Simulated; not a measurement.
# Direct or indirect: CaSe (Fm-3m)

```cif
data_structure
_symmetry_space_group_name_H-M 'P 1'
_symmetry_Int_Tables_number 1
_cell_length_a 4.1804
_cell_length_b 4.1804
_cell_length_c 4.1804
_cell_angle_alpha 60.000
_cell_angle_beta 60.000
_cell_angle_gamma 60.000
_cell_volume 51.66
loop_
_atom_site_label
_atom_site_type_symbol
_atom_site_fract_x
_atom_site_fract_y
_atom_site_fract_z
_atom_site_occupancy
Se1 Se 0.50000 0.50000 0.50000 1
Ca1 Ca 0.00000 0.00000 0.00000 1
```

Method: PBE, independent particles, without spin-orbit coupling, line width 0.15 eV (Gaussian). The band structure gives a fundamental gap of 2.03 eV. The spectrum of vertical transitions near the edge:

```json
{"E (eV)": "1.56", "Im ε, E ∥ xyz": "0.00"}
{"E (eV)": "1.68", "Im ε, E ∥ xyz": "0.00"}
{"E (eV)": "1.80", "Im ε, E ∥ xyz": "0.00"}
{"E (eV)": "1.92", "Im ε, E ∥ xyz": "0.00"}
{"E (eV)": "2.04", "Im ε, E ∥ xyz": "0.00"}
{"E (eV)": "2.16", "Im ε, E ∥ xyz": "0.00"}
{"E (eV)": "2.28", "Im ε, E ∥ xyz": "0.00"}
{"E (eV)": "2.40", "Im ε, E ∥ xyz": "0.00"}
{"E (eV)": "2.52", "Im ε, E ∥ xyz": "0.00"}
{"E (eV)": "2.64", "Im ε, E ∥ xyz": "0.00"}
{"E (eV)": "2.76", "Im ε, E ∥ xyz": "0.04"}
{"E (eV)": "2.88", "Im ε, E ∥ xyz": "0.33"}
{"E (eV)": "3.00", "Im ε, E ∥ xyz": "1.21"}
{"E (eV)": "3.12", "Im ε, E ∥ xyz": "2.37"}
{"E (eV)": "3.24", "Im ε, E ∥ xyz": "3.29"}
{"E (eV)": "3.36", "Im ε, E ∥ xyz": "4.06"}
{"E (eV)": "3.48", "Im ε, E ∥ xyz": "4.88"}
{"E (eV)": "3.60", "Im ε, E ∥ xyz": "5.82"}
{"E (eV)": "3.72", "Im ε, E ∥ xyz": "6.74"}
{"E (eV)": "3.84", "Im ε, E ∥ xyz": "7.21"}
{"E (eV)": "3.96", "Im ε, E ∥ xyz": "7.28"}
{"E (eV)": "4.08", "Im ε, E ∥ xyz": "7.26"}
{"E (eV)": "4.20", "Im ε, E ∥ xyz": "7.30"}
```

(1) Is the gap direct or indirect, and about where do vertical transitions set in?

Answers

(1) Indirect, by the band path, whose least direct gap is 2.96 eV. The curves fit this: they stay near zero above 2.03 eV and rise only from about 3.0 eV, though a forbidden direct transition would look alike. Lines are broadened by 0.15 eV, which spreads the edge, and phonons, which would give weak absorption from the fundamental gap up, are left out.

Run times and hardware (PBE, CaSe, 2 atoms, k-mesh 7×7×7, cutoff 420 eV), all on 4 threads of AMD EPYC 9R45 (Zen 5), shared host:

| run | dense mesh | wall time |
| --- | --- | --- |
| SCF and bands | – | 5 s |
| SCF and optical response | 8×8×8 | 2.4 s |

[Logs are printed without paths, hosts, clocks, repeated set-up lines and the standing remarks that a program may print on its own settings, such as how far it seeks lower states.]
